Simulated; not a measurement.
**O_i (4-fold void) in LiTaO3 (R3c), charge 0**

Wanted: the geometry of O_i (4-fold void) at charge 0 in LiTaO3 (R3c), and the states that it brings. We take a cell of 80 host atoms with 1 O put in.

Method: plane-wave PAW DFT, PBEsol; relaxation and single points of a defect supercell.

### Step 1. Starting point

The cell holds 81 atoms: 16 Li, 16 Ta and 49 O. Its edges and angles: a = 10.934 Å, b = 10.934 Å, c = 10.934 Å, α = 56.1°, β = 56.1°, γ = 56.1°. It derives from LiTaO3 (space group R3c). Nearest the centre at fractional (0.372, 0.286, 0.319): O81 at 0.00 Å, Li2 at 1.86 Å, O10 at 1.87 Å, O5 at 1.87 Å, O48 at 1.89 Å, Ta4 at 2.14 Å, O9 at 2.39 Å, O27 at 2.45 Å.

Known beforehand: the electronic dielectric constant, (5.06, 5.06, 5.17), and the static one, (42.66, 42.66, 37.55), from a response run on this crystal (DFPT, PBEsol) at that run's own cell.

The cell's shortest repeat is 10.3 Å.

### Step 2. Relaxation, PBEsol

Each atom starts 0.05 Å or so off its site in a random direction. Forces are taken at one point at (¼, ¼, ¼).

q0.relax/input.yaml reads:

```yaml
crystal:
  lattice:
    - [5.13920616, 2.96712202, 9.18299694]
    - [-5.13920616, 2.96712202, 9.18299694]
    - [0.0, -5.93424415, 9.18299691]
  atoms:
    - { symbol: Li, position: [0.14120164, 0.14120164, 0.14120164] }
    - { symbol: Li, position: [0.39120164, 0.39120164, 0.39120164] }
    - { symbol: Ta, position: [0.49959563, 0.49959563, 0.49959563] }
    - { symbol: Ta, position: [0.24959563, 0.24959563, 0.24959563] }
    - { symbol: O, position: [0.43227095, 0.30853345, 0.11249782] }
    - { symbol: O, position: [0.18227095, 0.36249782, 0.05853345] }
    - { symbol: O, position: [0.36249782, 0.05853345, 0.18227095] }
    - { symbol: O, position: [0.05853345, 0.18227095, 0.36249782] }
    - { symbol: O, position: [0.11249782, 0.43227095, 0.30853345] }
    - { symbol: O, position: [0.30853345, 0.11249782, 0.43227095] }
    - { symbol: Li, position: [0.14120164, 0.14120164, 0.64120164] }
    - { symbol: Li, position: [0.39120164, 0.39120164, 0.89120164] }
    - { symbol: Ta, position: [0.49959563, 0.49959563, 0.99959563] }
    - { symbol: Ta, position: [0.24959563, 0.24959563, 0.74959563] }
    - { symbol: O, position: [0.43227095, 0.30853345, 0.61249782] }
    - { symbol: O, position: [0.18227095, 0.36249782, 0.55853345] }
    - { symbol: O, position: [0.36249782, 0.05853345, 0.68227095] }
    - { symbol: O, position: [0.05853345, 0.18227095, 0.86249782] }
    - { symbol: O, position: [0.11249782, 0.43227095, 0.80853345] }
    - { symbol: O, position: [0.30853345, 0.11249782, 0.93227095] }
    - { symbol: Li, position: [0.14120164, 0.64120164, 0.14120164] }
    - { symbol: Li, position: [0.39120164, 0.89120164, 0.39120164] }
    - { symbol: Ta, position: [0.49959563, 0.99959563, 0.49959563] }
    - { symbol: Ta, position: [0.24959563, 0.74959563, 0.24959563] }
    - { symbol: O, position: [0.43227095, 0.80853345, 0.11249782] }
    - { symbol: O, position: [0.18227095, 0.86249782, 0.05853345] }
    - { symbol: O, position: [0.36249782, 0.55853345, 0.18227095] }
    - { symbol: O, position: [0.05853345, 0.68227095, 0.36249782] }
    - { symbol: O, position: [0.11249782, 0.93227095, 0.30853345] }
    - { symbol: O, position: [0.30853345, 0.61249782, 0.43227095] }
    - { symbol: Li, position: [0.14120164, 0.64120164, 0.64120164] }
    - { symbol: Li, position: [0.39120164, 0.89120164, 0.89120164] }
    - { symbol: Ta, position: [0.49959563, 0.99959563, 0.99959563] }
    - { symbol: Ta, position: [0.24959563, 0.74959563, 0.74959563] }
    - { symbol: O, position: [0.43227095, 0.80853345, 0.61249782] }
    - { symbol: O, position: [0.18227095, 0.86249782, 0.55853345] }
    - { symbol: O, position: [0.36249782, 0.55853345, 0.68227095] }
    - { symbol: O, position: [0.05853345, 0.68227095, 0.86249782] }
    - { symbol: O, position: [0.11249782, 0.93227095, 0.80853345] }
    - { symbol: O, position: [0.30853345, 0.61249782, 0.93227095] }
    - { symbol: Li, position: [0.64120164, 0.14120164, 0.14120164] }
    - { symbol: Li, position: [0.89120164, 0.39120164, 0.39120164] }
    - { symbol: Ta, position: [0.99959563, 0.49959563, 0.49959563] }
    - { symbol: Ta, position: [0.74959563, 0.24959563, 0.24959563] }
    - { symbol: O, position: [0.93227095, 0.30853345, 0.11249782] }
    - { symbol: O, position: [0.68227095, 0.36249782, 0.05853345] }
    - { symbol: O, position: [0.86249782, 0.05853345, 0.18227095] }
    - { symbol: O, position: [0.55853345, 0.18227095, 0.36249782] }
    - { symbol: O, position: [0.61249782, 0.43227095, 0.30853345] }
    - { symbol: O, position: [0.80853345, 0.11249782, 0.43227095] }
    - { symbol: Li, position: [0.64120164, 0.14120164, 0.64120164] }
    - { symbol: Li, position: [0.89120164, 0.39120164, 0.89120164] }
    - { symbol: Ta, position: [0.99959563, 0.49959563, 0.99959563] }
    - { symbol: Ta, position: [0.74959563, 0.24959563, 0.74959563] }
    - { symbol: O, position: [0.93227095, 0.30853345, 0.61249782] }
    - { symbol: O, position: [0.68227095, 0.36249782, 0.55853345] }
    - { symbol: O, position: [0.86249782, 0.05853345, 0.68227095] }
    - { symbol: O, position: [0.55853345, 0.18227095, 0.86249782] }
    - { symbol: O, position: [0.61249782, 0.43227095, 0.80853345] }
    - { symbol: O, position: [0.80853345, 0.11249782, 0.93227095] }
    - { symbol: Li, position: [0.64120164, 0.64120164, 0.14120164] }
    - { symbol: Li, position: [0.89120164, 0.89120164, 0.39120164] }
    - { symbol: Ta, position: [0.99959563, 0.99959563, 0.49959563] }
    - { symbol: Ta, position: [0.74959563, 0.74959563, 0.24959563] }
    - { symbol: O, position: [0.93227095, 0.80853345, 0.11249782] }
    - { symbol: O, position: [0.68227095, 0.86249782, 0.05853345] }
    - { symbol: O, position: [0.86249782, 0.55853345, 0.18227095] }
    - { symbol: O, position: [0.55853345, 0.68227095, 0.36249782] }
    - { symbol: O, position: [0.61249782, 0.93227095, 0.30853345] }
    - { symbol: O, position: [0.80853345, 0.61249782, 0.43227095] }
    - { symbol: Li, position: [0.64120164, 0.64120164, 0.64120164] }
    - { symbol: Li, position: [0.89120164, 0.89120164, 0.89120164] }
    - { symbol: Ta, position: [0.99959563, 0.99959563, 0.99959563] }
    - { symbol: Ta, position: [0.74959563, 0.74959563, 0.74959563] }
    - { symbol: O, position: [0.93227095, 0.80853345, 0.61249782] }
    - { symbol: O, position: [0.68227095, 0.86249782, 0.55853345] }
    - { symbol: O, position: [0.86249782, 0.55853345, 0.68227095] }
    - { symbol: O, position: [0.55853345, 0.68227095, 0.86249782] }
    - { symbol: O, position: [0.61249782, 0.93227095, 0.80853345] }
    - { symbol: O, position: [0.80853345, 0.61249782, 0.93227095] }
    - { symbol: O, position: [0.37181, 0.285581, 0.319469] }
  host:
    repeats: [2, 2, 2]
    atoms:
      - { symbol: Li, position: [0.28240328, 0.28240328, 0.28240328] }
      - { symbol: Li, position: [0.78240328, 0.78240328, 0.78240328] }
      # ... 8 more atoms of the perfect host
basis:
  ecutwfc: 420
  xc_grid: 2
hamiltonian:
  xc: pbesol
kpoints:
  mp_grid: { grid: [1, 1, 1], shift: [0.25, 0.25, 0.25] }
scf:
  occupations: { method: fixed }
  max_iter: 60
output:
  forces: true
  charged_corrections:
    epsilon: [5.06, 5.06, 5.17]
    static_epsilon: [42.66, 42.66, 37.55]
    defect_position: [0.37181, 0.285581, 0.319469]
relax:
  f_tol: 0.02
  max_steps: 80
  random_displacement: { amplitude: 0.05, seed: 9949 }
checkpoint:
  write: "../q0.relax.run"
  compress: false
  write_wavefunctions: true
  write_every: 100000
```

The run is started by

```
$ dft run input.yaml --threads 4 --pin off --max-ram 14131MiB --backend cpu --events-out ev --progress --plain --runs-dir out
```

Numbers of over 12 decimals in the logs are rounded to 6 here.

The program printed:

```text
[... repeated set-up lines and file paths are left out, and long positions are rounded to six places ...]
Engine: dft, aarch64-unknown-linux-gnu
Pseudopotentials: kind: paw
Pseudopotential: Li, paw, valence charge 3, recommended cutoff 420 eV (normal), Li.paw
Pseudopotential: Ta, paw, valence charge 13, recommended cutoff 420 eV (normal), Ta.paw
Pseudopotential: O, paw, valence charge 6, recommended cutoff 420 eV (normal), O.paw
Functional definition: PBEsol
  exchange = pbesol_x
  correlation = pbesol_c
Crystal: 81 atoms, lattice volume = 840.170 Å³
Basis set: ecut = 420 eV, 16399 PW (Γ), exchange–correlation on 150×150×150 points (8 copies of the dense FFT grid, shifted against one another)
Bands: 356, of which v1, the nominal top of the filled ones, is band 275 counted from 1 (274 counted from 0)
Symmetry: 1 space group operations
k-points: 1
Non-local potential: Li, projectors of the file, l = 0: 3, l = 1: 2, l = 2: 1
Non-local potential: Ta, projectors of the file, l = 0: 3, l = 1: 2, l = 2: 2, l = 3: 1
Non-local potential: O, projectors of the file, l = 0: 2, l = 1: 2, l = 2: 1
PAW form: soft (Blöchl's): semilocal exchange-correlation on the pseudo side does not see the compensation charge
PAW frozen core: Ta, regenerated for the run's functional, and the local potential with it (the file was generated under x = pbe(κ = 0.804, μ = 0.219515), c = pbe(β = 0.066725))
PAW frozen core: O, regenerated for the run's functional, and the local potential with it (the file was generated under x = pbe(κ = 0.804, μ = 0.219515), c = pbe(β = 0.066725))
PAW one-centre angular grid: Li, 110 points (default); XC on 64 Gauss nodes
PAW one-centre angular grid: Ta, 590 points (default); XC on 64 Gauss nodes
PAW one-centre angular grid: O, 110 points (default); XC on 64 Gauss nodes
Initial density: superposition of atomic densities (neutral atoms: chi_scale 0, normalization atom), corrected by the library's trained network
Initial wavefunctions: pseudopotential atomic-orbital guess
Functional: x = pbesol(κ = 0.804, μ = 0.123457), c = pbesol(β = 0.046)
SCF iter   1: F=—  HF=-187722.732736 eV  |F-HF|=—  |Δ(HF+E_count)|=         —  Δρ=2.14e-2  dr2=3.20e0  ethr=1.77e-3  ⟨swp⟩=5.0  Hψ=1078  notcnv=0  defer=79
preconditioner: auto → Resta (q_TF=auto, 2.542 Å⁻¹)  ε∞=5.1  [insulator: Δε(μ)=0.408 eV  Ē_g=12.437 eV  n_scr=234 (ndim 8)  ℏωp=25.3 eV  f_vac=0.018  ε∞_Penn≈5.1]
SCF iter   2: F=—  HF=-187722.087444 eV  |F-HF|=—  |Δ(HF+E_count)|=   6.45e-1  Δρ=1.46e-2  dr2=1.13e0  ethr=5.81e-4  ⟨swp⟩=3.0  Hψ=565  notcnv=0  defer=79
SCF iter   3: F=—  HF=-187722.134542 eV  |F-HF|=—  |Δ(HF+E_count)|=   4.71e-2  Δρ=1.80e-2  dr2=1.61e0  ethr=2.05e-4  ⟨swp⟩=3.0  Hψ=480  notcnv=0  defer=79
SCF iter   4: F=—  HF=-187722.024840 eV  |F-HF|=—  |Δ(HF+E_count)|=   1.10e-1  Δρ=1.02e-2  dr2=4.96e-1  ethr=2.05e-4  ⟨swp⟩=2.0  Hψ=284  notcnv=0  defer=76
SCF iter   5: F=—  HF=-187722.032324 eV  |F-HF|=—  |Δ(HF+E_count)|=   7.48e-3  Δρ=2.39e-2  dr2=1.77e0  ethr=9.03e-5  ⟨swp⟩=3.0  Hψ=479  notcnv=0  defer=77  recentre
SCF iter   6: F=—  HF=-187721.992913 eV  |F-HF|=—  |Δ(HF+E_count)|=   3.94e-2  Δρ=5.43e-3  dr2=1.21e-1  ethr=9.03e-5  ⟨swp⟩=2.0  Hψ=563  notcnv=0  defer=75
SCF iter   7: F=—  HF=-187721.982041 eV  |F-HF|=—  |Δ(HF+E_count)|=   1.09e-2  Δρ=1.70e-3  dr2=1.02e-2  ethr=2.20e-5  ⟨swp⟩=2.0  Hψ=284  notcnv=0  defer=75
SCF iter   8: F=—  HF=-187721.981227 eV  |F-HF|=—  |Δ(HF+E_count)|=   8.14e-4  Δρ=4.02e-3  dr2=4.94e-2  ethr=1.85e-6  ⟨swp⟩=2.0  Hψ=477  notcnv=0  defer=77
SCF iter   9: F=—  HF=-187721.980073 eV  |F-HF|=—  |Δ(HF+E_count)|=   1.15e-3  Δρ=1.01e-3  dr2=4.23e-3  ethr=1.85e-6  ⟨swp⟩=2.0  Hψ=284  notcnv=0  defer=75
SCF iter  10: F=—  HF=-187721.979543 eV  |F-HF|=—  |Δ(HF+E_count)|=   5.30e-4  Δρ=1.34e-3  dr2=5.71e-3  ethr=7.69e-7  ⟨swp⟩=2.0  Hψ=477  notcnv=0  defer=75
SCF iter  11: F=—  HF=-187721.979255 eV  |F-HF|=—  |Δ(HF+E_count)|=   2.88e-4  Δρ=1.61e-3  dr2=8.04e-3  ethr=7.69e-7  ⟨swp⟩=2.0  Hψ=477  notcnv=0  defer=75
SCF iter  12: F=—  HF=-187721.979119 eV  |F-HF|=—  |Δ(HF+E_count)|=   1.36e-4  Δρ=5.59e-4  dr2=1.03e-3  ethr=7.69e-7  ⟨swp⟩=1.0  Hψ=281  notcnv=0  defer=75
SCF iter  13: F=—  HF=-187721.979084 eV  |F-HF|=—  |Δ(HF+E_count)|=   3.47e-5  Δρ=1.19e-4  dr2=5.27e-5  ethr=1.87e-7  ⟨swp⟩=2.0  Hψ=428  notcnv=0  defer=75
SCF iter  14: F=-187721.979079 eV  HF=-187721.979082 eV  |F-HF|=3.09e-6  |Δ(HF+E_count)|=   2.31e-6  Δρ=3.74e-5  dr2=4.61e-6  ethr=1.82e-9  ⟨swp⟩=2.0  Hψ=883  notcnv=0
SCF 1 converged in 14 iterations: F = -187721.979079 eV  dr2 = 4.61e-6
  greatest PAW one-centre occupation: 1.000 electrons in one spin orbital (limit 2), on the Li atom at site 1 (counted from 0), in its partial waves of l = 0
relax step   1: F+E_penalty+E_count = -187721.97907901 eV  Δ(F+E_penalty+E_count) = +0.000e0 eV  max|allowed force component| = 4.455e0 eV/Å  Δτ_max = 0.0000 Å  (14 SCF iters, dr2 threshold 1.00e-5 eV, accepted)
[... the SCF cycles and remarks between the steps are left out from here to the last step ...]
relax step   2: F+E_penalty+E_count = -187725.01456610 eV  Δ(F+E_penalty+E_count) = -3.035e0 eV  max|allowed force component| = 2.070e0 eV/Å  Δτ_max = 0.1959 Å  (8 SCF iters, dr2 threshold 1.00e-4 eV, accepted)
relax step   3: F+E_penalty+E_count = -187725.61683652 eV  Δ(F+E_penalty+E_count) = -6.023e-1 eV  max|allowed force component| = 1.257e0 eV/Å  Δτ_max = 0.2000 Å  (7 SCF iters, dr2 threshold 1.00e-4 eV, accepted)
relax step   4: F+E_penalty+E_count = -187725.97960164 eV  Δ(F+E_penalty+E_count) = -3.628e-1 eV  max|allowed force component| = 1.072e0 eV/Å  Δτ_max = 0.1991 Å  (7 SCF iters, dr2 threshold 1.00e-4 eV, accepted)
relax step   5: F+E_penalty+E_count = -187726.31210909 eV  Δ(F+E_penalty+E_count) = -3.325e-1 eV  max|allowed force component| = 1.735e0 eV/Å  Δτ_max = 0.2000 Å  (7 SCF iters, dr2 threshold 1.00e-4 eV, accepted)
relax step   6: F+E_penalty+E_count = -187726.67747609 eV  Δ(F+E_penalty+E_count) = -3.654e-1 eV  max|allowed force component| = 9.717e-1 eV/Å  Δτ_max = 0.1947 Å  (7 SCF iters, dr2 threshold 1.00e-4 eV, accepted)
relax step   7: F+E_penalty+E_count = -187726.95065060 eV  Δ(F+E_penalty+E_count) = -2.732e-1 eV  max|allowed force component| = 8.046e-1 eV/Å  Δτ_max = 0.2000 Å  (6 SCF iters, dr2 threshold 1.00e-4 eV, accepted)
relax step   8: F+E_penalty+E_count = -187727.09202548 eV  Δ(F+E_penalty+E_count) = -1.414e-1 eV  max|allowed force component| = 6.784e-1 eV/Å  Δτ_max = 0.1950 Å  (7 SCF iters, dr2 threshold 1.00e-4 eV, accepted)
relax step   9: F+E_penalty+E_count = -187727.00883825 eV  Δ(F+E_penalty+E_count) = +8.319e-2 eV  max|allowed force component| = 1.551e0 eV/Å  Δτ_max = 0.1505 Å  (6 SCF iters, dr2 threshold 1.00e-4 eV, rejected (line search))
relax step  10: F+E_penalty+E_count = -187727.16696064 eV  Δ(F+E_penalty+E_count) = -7.494e-2 eV  max|allowed force component| = 2.396e-1 eV/Å  Δτ_max = 0.0740 Å  (10 SCF iters, accepted)
relax step  11: F+E_penalty+E_count = -187727.18446345 eV  Δ(F+E_penalty+E_count) = -1.750e-2 eV  max|allowed force component| = 2.485e-1 eV/Å  Δτ_max = 0.1000 Å  (7 SCF iters, dr2 threshold 7.16e-6 eV, accepted)
relax step  12: F+E_penalty+E_count = -187727.20040035 eV  Δ(F+E_penalty+E_count) = -1.594e-2 eV  max|allowed force component| = 1.292e-1 eV/Å  Δτ_max = 0.0329 Å  (6 SCF iters, dr2 threshold 7.70e-6 eV, accepted)
relax step  13: F+E_penalty+E_count = -187727.21138853 eV  Δ(F+E_penalty+E_count) = -1.099e-2 eV  max|allowed force component| = 1.644e-1 eV/Å  Δτ_max = 0.0270 Å  (6 SCF iters, dr2 threshold 4.52e-6 eV, accepted)
relax step  14: F+E_penalty+E_count = -187727.21969471 eV  Δ(F+E_penalty+E_count) = -8.306e-3 eV  max|allowed force component| = 2.261e-1 eV/Å  Δτ_max = 0.0406 Å  (6 SCF iters, dr2 threshold 7.31e-6 eV, accepted)
relax step  15: F+E_penalty+E_count = -187727.22568646 eV  Δ(F+E_penalty+E_count) = -5.992e-3 eV  max|allowed force component| = 2.259e-1 eV/Å  Δτ_max = 0.0332 Å  (6 SCF iters, dr2 threshold 5.11e-5 eV, accepted)
relax step  16: F+E_penalty+E_count = -187727.22873692 eV  Δ(F+E_penalty+E_count) = -3.050e-3 eV  max|allowed force component| = 1.637e-1 eV/Å  Δτ_max = 0.0222 Å  (4 SCF iters, dr2 threshold 5.09e-5 eV, accepted)
relax step  17: F+E_penalty+E_count = -187727.23051940 eV  Δ(F+E_penalty+E_count) = -1.782e-3 eV  max|allowed force component| = 7.510e-2 eV/Å  Δτ_max = 0.0080 Å  (4 SCF iters, dr2 threshold 1.41e-5 eV, accepted)
relax step  18: F+E_penalty+E_count = -187727.21943400 eV  Δ(F+E_penalty+E_count) = +1.109e-2 eV  max|allowed force component| = 2.748e-1 eV/Å  Δτ_max = 0.0422 Å  (7 SCF iters, dr2 threshold 1.19e-6 eV, rejected (line search))
relax step  19: F+E_penalty+E_count = -187727.23099495 eV  Δ(F+E_penalty+E_count) = -4.756e-4 eV  max|allowed force component| = 2.604e-2 eV/Å  Δτ_max = 0.0048 Å  (8 SCF iters, accepted)
SCF iter   1: F=—  HF=-187727.231079 eV  |F-HF|=—  |Δ(HF+E_count)|=         —  Δρ=1.70e-4  dr2=1.50e-4  ethr=1.97e-7  ⟨swp⟩=4.0  Hψ=642  notcnv=0  defer=79
SCF iter   2: F=—  HF=-187727.231043 eV  |F-HF|=—  |Δ(HF+E_count)|=   3.68e-5  Δρ=8.18e-5  dr2=2.89e-5  ethr=2.73e-8  ⟨swp⟩=2.0  Hψ=513  notcnv=0  defer=75
SCF iter   3: F=—  HF=-187727.231136 eV  |F-HF|=—  |Δ(HF+E_count)|=   9.28e-5  Δρ=3.60e-5  dr2=8.17e-6  ethr=5.25e-9  ⟨swp⟩=2.0  Hψ=524  notcnv=0  defer=75
SCF iter   4: F=—  HF=-187727.231134 eV  |F-HF|=—  |Δ(HF+E_count)|=   1.27e-6  Δρ=8.49e-6  dr2=7.31e-7  ethr=1.49e-9  ⟨swp⟩=2.0  Hψ=476  notcnv=0  defer=75
SCF iter   5: F=—  HF=-187727.231134 eV  |F-HF|=—  |Δ(HF+E_count)|=   1.78e-8  Δρ=5.50e-6  dr2=2.26e-7  ethr=1.33e-10  ⟨swp⟩=2.0  Hψ=540  notcnv=0  defer=75
SCF iter   6: F=-187727.231134 eV  HF=-187727.231134 eV  |F-HF|=4.37e-10  |Δ(HF+E_count)|=   3.13e-8  Δρ=1.71e-6  dr2=1.99e-8  ethr=1.82e-11  ⟨swp⟩=4.0  Hψ=977  notcnv=0
SCF 20 converged in 6 iterations: F = -187727.231134 eV  dr2 = 1.99e-8
relax step  20: F+E_penalty+E_count = -187727.23113419 eV  Δ(F+E_penalty+E_count) = -1.392e-4 eV  max|allowed force component| = 1.118e-2 eV/Å  Δτ_max = 0.0020 Å  (6 SCF iters, accepted)
NSCF: frozen V_eff on 1 k-points
the band table was solved once a step of the walk had ended and its energy, with any forces and stress, was formed, with the checks that follow a solve (1541 applications of the Hamiltonian). They found nothing against the state; [...]
SCF converged after 6 iterations
Free energy (F): -187727.231134 eV
Harris-Foulkes:  -187727.231134 eV  (|F-HF|=4.37e-10)
Internal energy: -187727.231134 eV  (E = F + TS)
E sigma→0 (E₀):  -187727.231134 eV
Fermi energy:    8.349539 eV
--- Per-component energies (eV) ---
  E_band       = -4663.909665
  E_kinetic    = 14757.964960
  E_local      = -31923.671515  (includes V_loc(G=0)·N_el)
  E_nonlocal   = 2113.072843
  E_hartree    = 11118.667301
  E_xc         = -7208.789426
  E_vxc        = -8058.342070  (∫ρ·V_xc dr)
  E_paw        = -140149.192220  (= ΣΔE_a)
  E_vpaw       = -3790.391599  (= ΣTr[D̂ρ^β])
  E_aug_tail   = 0.123488  (compensation charges beyond the density's cutoff)
  E_ewald      = -36440.554016
  E_core_change = 5.147451  (= ΣΔE_core)
  E_smearing   = -0.000000  (= −TS)
  E_closure    = -0.000000  (closes the sum)
  Σ components = -187727.231134   (vs F -187727.231134, Δ=0.00e0)
--- Forces (eV/Å), atoms counted from 1 ---
  atom   1  Li     0.00047030     0.00043471     0.00225409
  atom   2  Li     0.00060131     0.00050874     0.00105770
  [... 1 atom left out ...]
  atom   4  Ta     0.00634509    -0.00782878     0.00498846
  atom   5  O     -0.00106153     0.00323100    -0.00114135
  [... 3 atoms left out ...]
  atom   9  O     -0.00401229    -0.00072787     0.00003736
  atom  10  O     -0.00551864    -0.00401500    -0.00566575
  [... 5 atoms left out ...]
  atom  16  O     -0.00139815     0.00076773     0.00032842
  [... 10 atoms left out ...]
  atom  27  O     -0.00030771     0.00066594     0.00044522
  [... 13 atoms left out ...]
  atom  41  Li     0.00209382     0.00125174     0.00130881
  [... 6 atoms left out ...]
  atom  48  O      0.00000832     0.00215222     0.00411016
  [... 32 atoms left out ...]
  atom  81  O      0.01060527    -0.00121053     0.01118401
  max |Σ_I F_I| component: 7.10e-5 eV/Å
--- Band table (eV) ---
  k-point 0: bands = ["-59.0962", "-59.0924", "-59.0859", "-59.0745", [... 348 left out ...] "18.1354", "18.1880", "18.2225", "18.2506"]
--- Relaxed structure (20 steps of the walk, 18 accepted, 0 SCFs on fresh bases) ---
  F+E_penalty+E_count = -187727.23113419 eV   max|allowed force component| = 1.118e-2 eV/Å
  atoms:
    - { symbol: Li, position: [0.136507, 0.139785, 0.141876] }
    - { symbol: Li, position: [0.391500, 0.385344, 0.391331] }
    [... 1 atom left out ...]
    - { symbol: Ta, position: [0.243682, 0.257378, 0.243202] }
    - { symbol: O, position: [0.431916, 0.318953, 0.095106] }
    [... 3 atoms left out ...]
    - { symbol: O, position: [0.107049, 0.436662, 0.305972] }
    - { symbol: O, position: [0.228300, 0.107042, 0.465292] }
    [... 5 atoms left out ...]
    - { symbol: O, position: [0.180643, 0.363589, 0.560543] }
    [... 10 atoms left out ...]
    - { symbol: O, position: [0.364187, 0.557523, 0.180947] }
    [... 13 atoms left out ...]
    - { symbol: Li, position: [0.635832, 0.146213, 0.139850] }
    [... 6 atoms left out ...]
    - { symbol: O, position: [0.572539, 0.178256, 0.364875] }
    [... 32 atoms left out ...]
    - { symbol: O, position: [0.350277, 0.169940, 0.394965] }
```

The job ended after 5.2 min (4 threads of Arm Neoverse V1, shared host; peak memory 2 GiB).

[end of part 1 of 2]

[Logs are printed without paths, hosts, clocks, repeated set-up lines and the standing remarks that a program may print on its own settings, such as how far it seeks lower states.]

[Hosts, paths, dates, database ids (printed as entryN), source tags and the programs' standing remarks are cut or masked in the printed files.]

[A defect's name tells the site on which it was built; relaxed atoms can leave that site.]

[For some hosts the program warned that the k-mesh of the response run may be too coarse for force constants and the static dielectric constant; such warnings are not shown here.]
